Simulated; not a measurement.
# Magnetic state of CmCl3 from several starts

Wanted: the moments of CmCl3 and the energy of each order that was tried.

Main program and level: unnamed code; LDA with U = 3 eV on Cm f; plane-wave spin-polarised DFT, collinear, default PAW files, self-consistent single point.

This is a report of a sequence of runs, with most program output left out.

In doubt: an open 5f shell, unless half filled, can sit in one of many states, so energies may not be the lowest and differences between runs may mislead.

## (1) Starting point

The structure is hexagonal, space group P6_3/m (No. 176). Conventional cell: a = 7.374 Å, b = 7.374 Å, c = 4.185 Å, α = 90.00°, β = 90.00°, γ = 120.00°. Nearest to Cm lie 9 Cl at 2.86 to 2.91 Å. Cl has 3 Cm at 2.86 to 2.91 Å nearest. Farther neighbours and most contacts between anions are not listed.

## (2) Order 1, typed as ferro ++

A self-consistent run from these starting moments shows which magnetic state they lead to.

All moments start parallel, the simplest order.

input.yaml

```yaml
crystal:
  lattice:
    - [7.3743, 0.0, 0.0]
    - [-3.68715, 6.3863311351, 0.0]
    - [0.0, 0.0, 4.185]
  atoms:
    - { symbol: Cm, position: [0.3333333333, 0.6666666667, 0.25], spin: 7.0 }
    - { symbol: Cm, position: [0.6666666667, 0.3333333333, 0.75], spin: 7.0 }
    - { symbol: Cl, position: [0.3882, 0.3018, 0.25] }
    - { symbol: Cl, position: [0.0864, 0.3882, 0.75] }
    - { symbol: Cl, position: [0.6982, 0.0864, 0.25] }
    - { symbol: Cl, position: [0.6118, 0.6982, 0.75] }
    - { symbol: Cl, position: [0.9136, 0.6118, 0.25] }
    - { symbol: Cl, position: [0.3018, 0.9136, 0.75] }
magnetization:
  spin_polarized: true
kpoints:
  mp_grid: { grid: [6, 6, 8] }
hamiltonian:
  xc: lda
  hubbard:
    sites: [{ species: Cm, l: f, u_eff: 3.0 }]
    projectors: ortho-atomic
scf:
  occupations: { method: fermi_dirac, width: 0.05 }
checkpoint:
  write: ground.run
  compress: false
  write_wavefunctions: false
  write_every: 100000
```

The run is started by

```console
$ dft run input.yaml --threads 4 --pin off --max-ram 15360MiB --backend cpu --events-out ev --progress --plain --runs-dir out
```

Elapsed: 19 s, on 4 threads of Arm Neoverse V1, shared host; peak memory 1.1 GiB; 75 s of CPU time.

Site moment by atom:

```
atom  site moment (μB)
 Cm1              6.76
 Cm2              6.76
 Cl3             -0.01
 Cl4             -0.01
 Cl5             -0.01
 Cl6             -0.01
 Cl7             -0.01
 Cl8             -0.01
```

The run ends ferromagnetic, with moments up to 6.76 μB.

## (3) Start 2: antiferro q=(0,0,1/2) +−+−

Wavevectors q are in fractions of the reciprocal vectors of the first cell as typed.

Now an order with opposed moments, at the same cutoff and smearing.

The shells start from the occupation matrices of the lowest run so far, in the hope that the orders share one orbital state.

This order needs a doubled cell of 16 atoms.

input.yaml

```yaml
crystal:
  lattice:
    - [7.3743, 0.0, 0.0]
    - [-3.68715, 6.3863311351, 0.0]
    - [0.0, 0.0, 8.37]
  atoms:
    - { symbol: Cm, position: [0.3333333333, 0.6666666667, 0.125], spin: 7.0 }
    - { symbol: Cm, position: [0.3333333333, 0.6666666667, 0.625], spin: -7.0 }
    - { symbol: Cm, position: [0.6666666667, 0.3333333333, 0.375], spin: 7.0 }
    - { symbol: Cm, position: [0.6666666667, 0.3333333333, 0.875], spin: -7.0 }
    - { symbol: Cl, position: [0.3882, 0.3018, 0.125] }
    - { symbol: Cl, position: [0.3882, 0.3018, 0.625] }
    - { symbol: Cl, position: [0.0864, 0.3882, 0.375] }
    - { symbol: Cl, position: [0.0864, 0.3882, 0.875] }
    - { symbol: Cl, position: [0.6982, 0.0864, 0.125] }
    - { symbol: Cl, position: [0.6982, 0.0864, 0.625] }
    - { symbol: Cl, position: [0.6118, 0.6982, 0.375] }
    - { symbol: Cl, position: [0.6118, 0.6982, 0.875] }
    - { symbol: Cl, position: [0.9136, 0.6118, 0.125] }
    - { symbol: Cl, position: [0.9136, 0.6118, 0.625] }
    - { symbol: Cl, position: [0.3018, 0.9136, 0.375] }
    - { symbol: Cl, position: [0.3018, 0.9136, 0.875] }
magnetization:
  spin_polarized: true
kpoints:
  mp_grid: { grid: [6, 6, 4] }
hamiltonian:
  xc: lda
  hubbard:
    occupation_matrices:
      a0_more:
        matrix:
          - [0.998, 0.0, 0.0, 0.0, 0.0, 0.0, 0.0]
          - [0.0, 0.998, 0.0, 0.0, 0.0, 0.0, 0.0]
          - [0.0, 0.0, 0.998, 0.0, 0.0, 0.0, 0.0]
          - [0.0, 0.0, 0.0, 0.998, 0.0, 0.0, 0.0]
          - [0.0, 0.0, 0.0, 0.0, 0.998, 0.0, 0.0]
          - [0.0, 0.0, 0.0, 0.0, 0.0, 0.998, 0.0]
          - [0.0, 0.0, 0.0, 0.0, 0.0, 0.0, 0.998]
      a0_less:
        matrix:
          - [0.009, 0.0, 0.0, 0.0, 0.0, 0.0, 0.0]
          - [0.0, 0.0226, 0.0, 0.0, 0.0, 0.0, 0.0]
          - [0.0, 0.0, 0.0226, 0.0, 0.0, 0.0, 0.0]
          - [0.0, 0.0, 0.0, 0.0177, 0.0, 0.0, 0.0]
          - [0.0, 0.0, 0.0, 0.0, 0.0177, 0.0, 0.0]
          - [0.0, 0.0, 0.0, 0.0, 0.0, 0.0198, 0.0052]
          - [0.0, 0.0, 0.0, 0.0, 0.0, 0.0052, 0.0096]
      a1_more:
        matrix:
          - [0.998, 0.0, 0.0, 0.0, 0.0, 0.0, 0.0]
          - [0.0, 0.998, 0.0, 0.0, 0.0, 0.0, 0.0]
          - [0.0, 0.0, 0.998, 0.0, 0.0, 0.0, 0.0]
          - [0.0, 0.0, 0.0, 0.998, 0.0, 0.0, 0.0]
          - [0.0, 0.0, 0.0, 0.0, 0.998, 0.0, 0.0]
          - [0.0, 0.0, 0.0, 0.0, 0.0, 0.998, 0.0]
          - [0.0, 0.0, 0.0, 0.0, 0.0, 0.0, 0.998]
      a1_less:
        matrix:
          - [0.009, 0.0, 0.0, 0.0, 0.0, 0.0, 0.0]
          - [0.0, 0.0226, 0.0, 0.0, 0.0, 0.0, 0.0]
          - [0.0, 0.0, 0.0226, 0.0, 0.0, 0.0, 0.0]
          - [0.0, 0.0, 0.0, 0.0177, 0.0, 0.0, 0.0]
          - [0.0, 0.0, 0.0, 0.0, 0.0177, 0.0, 0.0]
          - [0.0, 0.0, 0.0, 0.0, 0.0, 0.0198, 0.0052]
          - [0.0, 0.0, 0.0, 0.0, 0.0, 0.0052, 0.0096]
    sites:
      - { site: 0, l: f, u_eff: 3.0, starting_ns: [{ spin: up, occupation_matrix: a0_more }, { spin: down, occupation_matrix: a0_less }] }
      - { site: 1, l: f, u_eff: 3.0, starting_ns: [{ spin: up, occupation_matrix: a0_less }, { spin: down, occupation_matrix: a0_more }] }
      - { site: 2, l: f, u_eff: 3.0, starting_ns: [{ spin: up, occupation_matrix: a1_more }, { spin: down, occupation_matrix: a1_less }] }
      - { site: 3, l: f, u_eff: 3.0, starting_ns: [{ spin: up, occupation_matrix: a1_less }, { spin: down, occupation_matrix: a1_more }] }
    projectors: ortho-atomic
scf:
  occupations: { method: fermi_dirac, width: 0.05 }
  lower_state_search: "off"
checkpoint:
  write: ground.run
  compress: false
  write_wavefunctions: false
  write_every: 100000
```

The job ended after 33 s (4 threads; peak memory 2.6 GiB; 2.2 min of CPU time).

Site moment by atom:

```
atom  site moment (μB)
 Cm1              6.75
 Cm2             -6.75
 Cm3              6.75
 Cm4             -6.75
 Cl5              0.00
 Cl6              0.00
 Cl7              0.00
 Cl8              0.00
 Cl9              0.00
Cl10              0.00
Cl11              0.00
Cl12              0.00
Cl13              0.00
Cl14              0.00
Cl15              0.00
Cl16              0.00
```

The run ends antiferromagnetic, with moments up to 6.75 μB, 0.114 meV an atom below the first run in free energy.

## (4) Run 3 (antiferro +−)

The shells start from the occupation matrices of the lowest run so far, in the hope that the orders share one orbital state.

input.yaml

```yaml
crystal:
  lattice:
    - [7.3743, 0.0, 0.0]
    - [-3.68715, 6.3863311351, 0.0]
    - [0.0, 0.0, 4.185]
  atoms:
    - { symbol: Cm, position: [0.3333333333, 0.6666666667, 0.25], spin: 7.0 }
    - { symbol: Cm, position: [0.6666666667, 0.3333333333, 0.75], spin: -7.0 }
    - { symbol: Cl, position: [0.3882, 0.3018, 0.25] }
    - { symbol: Cl, position: [0.0864, 0.3882, 0.75] }
    - { symbol: Cl, position: [0.6982, 0.0864, 0.25] }
    - { symbol: Cl, position: [0.6118, 0.6982, 0.75] }
    - { symbol: Cl, position: [0.9136, 0.6118, 0.25] }
    - { symbol: Cl, position: [0.3018, 0.9136, 0.75] }
magnetization:
  spin_polarized: true
kpoints:
  mp_grid: { grid: [6, 6, 8] }
hamiltonian:
  xc: lda
  hubbard:
    occupation_matrices:
      a0_more:
        matrix:
          - [0.998, 0.0, 0.0, 0.0, 0.0, 0.0, 0.0]
          - [0.0, 0.998, 0.0, 0.0, 0.0, 0.0, 0.0]
          - [0.0, 0.0, 0.998, 0.0, 0.0, 0.0, 0.0]
          - [0.0, 0.0, 0.0, 0.998, 0.0, 0.0, 0.0]
          - [0.0, 0.0, 0.0, 0.0, 0.998, 0.0, 0.0]
          - [0.0, 0.0, 0.0, 0.0, 0.0, 0.998, 0.0]
          - [0.0, 0.0, 0.0, 0.0, 0.0, 0.0, 0.998]
      a0_less:
        matrix:
          - [0.0092, 0.0, 0.0, 0.0, 0.0, 0.0, 0.0]
          - [0.0, 0.0228, 0.0, 0.0, 0.0, 0.0, 0.0]
          - [0.0, 0.0, 0.0228, 0.0, 0.0, 0.0, 0.0]
          - [0.0, 0.0, 0.0, 0.0176, 0.0, 0.0, 0.0]
          - [0.0, 0.0, 0.0, 0.0, 0.0176, 0.0, 0.0]
          - [0.0, 0.0, 0.0, 0.0, 0.0, 0.0201, 0.0054]
          - [0.0, 0.0, 0.0, 0.0, 0.0, 0.0054, 0.0097]
      a1_more:
        matrix:
          - [0.998, 0.0, 0.0, 0.0, 0.0, 0.0, 0.0]
          - [0.0, 0.998, 0.0, 0.0, 0.0, 0.0, 0.0]
          - [0.0, 0.0, 0.998, 0.0, 0.0, 0.0, 0.0]
          - [0.0, 0.0, 0.0, 0.998, 0.0, 0.0, 0.0]
          - [0.0, 0.0, 0.0, 0.0, 0.998, 0.0, 0.0]
          - [0.0, 0.0, 0.0, 0.0, 0.0, 0.998, 0.0]
          - [0.0, 0.0, 0.0, 0.0, 0.0, 0.0, 0.998]
      a1_less:
        matrix:
          - [0.0092, 0.0, 0.0, 0.0, 0.0, 0.0, 0.0]
          - [0.0, 0.0228, 0.0, 0.0, 0.0, 0.0, 0.0]
          - [0.0, 0.0, 0.0228, 0.0, 0.0, 0.0, 0.0]
          - [0.0, 0.0, 0.0, 0.0176, 0.0, 0.0, 0.0]
          - [0.0, 0.0, 0.0, 0.0, 0.0176, 0.0, 0.0]
          - [0.0, 0.0, 0.0, 0.0, 0.0, 0.0201, 0.0054]
          - [0.0, 0.0, 0.0, 0.0, 0.0, 0.0054, 0.0097]
    sites:
      - { site: 0, l: f, u_eff: 3.0, starting_ns: [{ spin: up, occupation_matrix: a0_more }, { spin: down, occupation_matrix: a0_less }] }
      - { site: 1, l: f, u_eff: 3.0, starting_ns: [{ spin: up, occupation_matrix: a1_less }, { spin: down, occupation_matrix: a1_more }] }
    projectors: ortho-atomic
scf:
  occupations: { method: fermi_dirac, width: 0.05 }
  lower_state_search: "off"
checkpoint:
  write: ground.run
  compress: false
  write_wavefunctions: false
  write_every: 100000
```

Wall time 32 s (4 threads); peak memory 1.1 GiB.

Site moment by atom:

```
atom  site moment (μB)
 Cm1              6.75
 Cm2             -6.75
 Cl3              0.00
 Cl4              0.00
 Cl5              0.00
 Cl6              0.00
 Cl7              0.00
 Cl8              0.00
```

The run ends antiferromagnetic, with moments up to 6.75 μB, 0.663 meV an atom above the first run in free energy.

## (5) Start 4: antiferro q=(0,1/2,0) +−+−

The shells start from the occupation matrices of the lowest run so far, in the hope that the orders share one orbital state.

This order needs a doubled cell of 16 atoms.

Changes to input.yaml since step 4:

```diff
@@ -3,13 +3,21 @@
     - [7.3743, 0.0, 0.0]
-    - [-3.68715, 6.3863311351, 0.0]
+    - [-7.3743, 12.7726622702, 0.0]
     - [0.0, 0.0, 4.185]
   atoms:
-    - { symbol: Cm, position: [0.3333333333, 0.6666666667, 0.25], spin: 7.0 }
-    - { symbol: Cm, position: [0.6666666667, 0.3333333333, 0.75], spin: -7.0 }
-    - { symbol: Cl, position: [0.3882, 0.3018, 0.25] }
-    - { symbol: Cl, position: [0.0864, 0.3882, 0.75] }
-    - { symbol: Cl, position: [0.6982, 0.0864, 0.25] }
-    - { symbol: Cl, position: [0.6118, 0.6982, 0.75] }
-    - { symbol: Cl, position: [0.9136, 0.6118, 0.25] }
-    - { symbol: Cl, position: [0.3018, 0.9136, 0.75] }
+    - { symbol: Cm, position: [0.3333333333, 0.3333333334, 0.25], spin: 7.0 }
+    - { symbol: Cm, position: [0.3333333333, 0.8333333333, 0.25], spin: -7.0 }
+    - { symbol: Cm, position: [0.6666666667, 0.1666666666, 0.75], spin: 7.0 }
+    - { symbol: Cm, position: [0.6666666667, 0.6666666666, 0.75], spin: -7.0 }
+    - { symbol: Cl, position: [0.3882, 0.1509, 0.25] }
+    - { symbol: Cl, position: [0.3882, 0.6509, 0.25] }
+    - { symbol: Cl, position: [0.0864, 0.1941, 0.75] }
+    - { symbol: Cl, position: [0.0864, 0.6941, 0.75] }
+    - { symbol: Cl, position: [0.6982, 0.0432, 0.25] }
+    - { symbol: Cl, position: [0.6982, 0.5432, 0.25] }
+    - { symbol: Cl, position: [0.6118, 0.3491, 0.75] }
+    - { symbol: Cl, position: [0.6118, 0.8491, 0.75] }
+    - { symbol: Cl, position: [0.9136, 0.3059, 0.25] }
+    - { symbol: Cl, position: [0.9136, 0.8059, 0.25] }
+    - { symbol: Cl, position: [0.3018, 0.4568, 0.75] }
+    - { symbol: Cl, position: [0.3018, 0.9568, 0.75] }
 magnetization:
@@ -17,3 +25,3 @@
 kpoints:
-  mp_grid: { grid: [6, 6, 8] }
+  mp_grid: { grid: [6, 3, 8] }
 hamiltonian:
@@ -60,3 +68,5 @@
       - { site: 0, l: f, u_eff: 3.0, starting_ns: [{ spin: up, occupation_matrix: a0_more }, { spin: down, occupation_matrix: a0_less }] }
-      - { site: 1, l: f, u_eff: 3.0, starting_ns: [{ spin: up, occupation_matrix: a1_less }, { spin: down, occupation_matrix: a1_more }] }
+      - { site: 1, l: f, u_eff: 3.0, starting_ns: [{ spin: up, occupation_matrix: a0_less }, { spin: down, occupation_matrix: a0_more }] }
+      - { site: 2, l: f, u_eff: 3.0, starting_ns: [{ spin: up, occupation_matrix: a1_more }, { spin: down, occupation_matrix: a1_less }] }
+      - { site: 3, l: f, u_eff: 3.0, starting_ns: [{ spin: up, occupation_matrix: a1_less }, { spin: down, occupation_matrix: a1_more }] }
     projectors: ortho-atomic
```

It took 2.3 min on 4 threads; peak memory 3.8 GiB; 9.1 min of CPU time.

The run ends antiferromagnetic, with moments up to 6.75 μB, 0.211 meV an atom above the first run in free energy.

## (6) Run 5 (antiferro q=(0,1/2,0) +−−+)

To compare like with like, the orbital state of the lowest run so far is carried over.

The cell is doubled to 16 atoms to hold this order.

Changes to input.yaml since step 5:

```diff
@@ -8,4 +8,4 @@
     - { symbol: Cm, position: [0.3333333333, 0.8333333333, 0.25], spin: -7.0 }
-    - { symbol: Cm, position: [0.6666666667, 0.1666666666, 0.75], spin: 7.0 }
-    - { symbol: Cm, position: [0.6666666667, 0.6666666666, 0.75], spin: -7.0 }
+    - { symbol: Cm, position: [0.6666666667, 0.1666666666, 0.75], spin: -7.0 }
+    - { symbol: Cm, position: [0.6666666667, 0.6666666666, 0.75], spin: 7.0 }
     - { symbol: Cl, position: [0.3882, 0.1509, 0.25] }
@@ -69,4 +69,4 @@
       - { site: 1, l: f, u_eff: 3.0, starting_ns: [{ spin: up, occupation_matrix: a0_less }, { spin: down, occupation_matrix: a0_more }] }
-      - { site: 2, l: f, u_eff: 3.0, starting_ns: [{ spin: up, occupation_matrix: a1_more }, { spin: down, occupation_matrix: a1_less }] }
-      - { site: 3, l: f, u_eff: 3.0, starting_ns: [{ spin: up, occupation_matrix: a1_less }, { spin: down, occupation_matrix: a1_more }] }
+      - { site: 2, l: f, u_eff: 3.0, starting_ns: [{ spin: up, occupation_matrix: a1_less }, { spin: down, occupation_matrix: a1_more }] }
+      - { site: 3, l: f, u_eff: 3.0, starting_ns: [{ spin: up, occupation_matrix: a1_more }, { spin: down, occupation_matrix: a1_less }] }
     projectors: ortho-atomic
```

Elapsed: 2.7 min, on 4 threads; peak memory 4 GiB.

The run ends antiferromagnetic, with moments up to 6.75 μB, 0.432 meV an atom above the first run in free energy.

(Continued in part 2 of 2.)

[Logs and program files are shortened in this print: banners, set-up blocks, solver, clock and traceback lines can be left out without a mark of their own.]

[Logs are printed without paths, hosts, clocks, repeated set-up lines and the standing remarks that a program may print on its own settings, such as how far it seeks lower states.]

[Hosts, paths, dates, database ids (printed as entryN), source tags and the programs' standing remarks are cut or masked in the printed files.]

[Where a cell is said to come from a database of computed structures, the database is the Materials Project.]
